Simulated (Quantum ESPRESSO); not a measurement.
# BP: heat capacity C_V against temperature, fitted and tested on a withheld row

System: BP, 1 B and 1 P in the cell, space group F-43m. Cell as run: a = 3.173, b = 3.173, c = 3.173 Å, angles 60.0, 60.0, 60.0°, 2 atoms. From the study “BP (F-43m): from the cell to the phonon bands”.

Method: DFT LDA, scalar-relativistic, plane waves, PseudoDojo norm-conserving pseudopotentials (Quantum ESPRESSO 7.5). Settings shared by all rows: cutoff 84 Ry, 12×12×12 k-mesh, fixed occupations, 4×4×4 q-mesh, acoustic sum rule “simple”, DOS mesh 17×17×17. These are harmonic frequencies at zero temperature: anharmonic shifts and linewidths and thermal expansion are left out.

Harmonic thermodynamic functions per atom, summed over the density of states scaled to three modes an atom; melting is ignored.

Results; the value marked ? is withheld:

```
temperature (K)  heat capacity C_V (J/mol-atom/K)
              0                              0.00
             50                              0.36
            100                              2.90
            200                              9.33
            300                             14.46
            400                             17.81
            500                             19.90
            600                             21.24
            700                             22.12
            800                                 ?
            900                             23.16
           1000                             23.49
```

Q: What heat capacity C_V should the row at temperature = 800 K hold? Fit a suitable law to the other rows.

**Law.** At high temperature the harmonic heat capacity approaches 3R as C_V = 3R (1 − Θ²/20T²), a straight line in 1/T², with Θ the second-moment Debye temperature. Only rows above 0.85 × 3R are used. In symbols, C_V = c0 + c1 (10⁴/T²), with heat capacity C_V in J/mol-atom/K.

**Fit.** Least squares on 4 rows: the means are 0.017633 for 10⁴/T² and 22.5025 for the value; the sums about the means are Sxx = 1.9684e-4 and Sxy = -0.0248833. So c1 = Sxy/Sxx = -126.416 and c0 = 22.5025 − c1 × 0.017633 = 24.7316.

```
temperature (K)    10⁴/T²  computed     fit  computed − fit
            600  0.027778     21.24  21.220           0.020
            700  0.020408     22.12  22.152          -0.032
            900  0.012346     23.16  23.171          -0.011
           1000      0.01     23.49  23.467           0.023
```

The intercept, 24.73, stands against 3R = 24.94 J/(mol K). From the slope, Θ = √(−20 × 10⁴ c1 / c0) = 1010 K. The 1/T⁴ term that the line leaves out flattens the slope, so this Θ is somewhat low.

**Prediction.** At temperature = 800 K, 10⁴/T² = 0.015625, so the law predicts 22.756 J/mol-atom/K. The computed value is 22.73 J/mol-atom/K, 0.026 below the prediction (0.1 % of it). The row lies between fitted rows, so this is an interpolation. The miss is about equal to the rms residual of the fit, 0.023.

Wall times in the study that this comes from, which may hold more runs than are used here (LDA, BP, 2 atoms, k-mesh 12×12×12, cutoff 84 Ry), on shared hosts:

| program | run | q-mesh | hardware | wall time |
| --- | --- | --- | --- | --- |
| Quantum ESPRESSO's pw.x | SCF | – | 4 MPI ranks of Arm Neoverse V2 | 4.4 s |
| Quantum ESPRESSO's ph.x | phonons by linear response | 4×4×4 | 4 MPI ranks of Arm Neoverse V2 | 36 min |
| Quantum ESPRESSO's matdyn.x | phonon density of states | 4×4×4 | 1 thread of Arm Neoverse V2 | 7.5 s |

Each time is that of one step. Some steps read the files of earlier runs, which need not all be listed here.

[Host names and launcher messages were left out of these logs when they were recorded.]

[Logs are printed without paths, hosts, clocks, repeated set-up lines and the standing remarks that a program may print on its own settings, such as how far it seeks lower states.]

[Hosts, paths, dates, database ids (printed as entryN), source tags and the programs' standing remarks are cut or masked in the printed files.]
